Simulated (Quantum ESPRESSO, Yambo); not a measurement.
CaS (Oldhamite), treated twice.

The database entry behind the starting cell differs from later determinations by our own check (0.1 to 0.3 % short, probably kX units), so it need not match the best structure at ambient conditions.

```xyz
2
Lattice="0.0000 2.8430 2.8430 2.8430 0.0000 2.8430 2.8430 2.8430 0.0000" Properties=species:S:1:pos:R:3 pbc="T T T"
Ca    0.0000    0.0000    0.0000
S     2.8430    2.8430    2.8430
```

The cell and positions come from the Crystallography Open Database and are kept as given unless a step says otherwise.

The first (Yambo, G0W0 on PBE, norm-conserving files, 4×4×4 mesh, 229 bands, screening to 231.3 eV, Godby-Needs plasmon pole) moved the gap on the mesh from 2.35 eV to 4.30 eV.

Question: What gap does the second give (Yambo, one-shot Hartree-Fock on PBE, norm-conserving files, 4×4×4 mesh, 229 bands, static)?

10.07 eV, that is +5.78 eV from the first. Without screening, exchange opens the gap far too much.

The 4×4×4 mesh is coarse for this cell, which bears on the long-range parts of exchange and screening.

Measured cost of this study's runs, whether or not they are used above (CaS, 2 atoms, cutoff 56 Ry), all on 4 MPI ranks of Intel Xeon Platinum 8259CL at 2.50GHz (Skylake/Cascade Lake), shared host:

| program | run | level | k-mesh | bands | wall time |
| --- | --- | --- | --- | --- | --- |
| Quantum ESPRESSO's pw.x | SCF | PBE | 6×6×6 | – | 5.8 s |
| Quantum ESPRESSO's pw.x | states at fixed density | PBE | 4×4×4 | 550 | 58 s |

Each time is that of one step. Some steps read the files of earlier runs, which need not all be listed here.

[Paths, hosts, dates, memory and timing lines, banners, echoed tables and standing remarks are left out of the program output.]

[Logs are printed without paths, hosts, clocks, repeated set-up lines and the standing remarks that a program may print on its own settings, such as how far it seeks lower states.]

[Runs of the session that timed out or met a known fault of the program may be left out.]

[Hosts, paths, dates, database ids (printed as entryN), source tags and the programs' standing remarks are cut or masked in the printed files.]

[This study's Quantum ESPRESSO runs used version 7.5.]
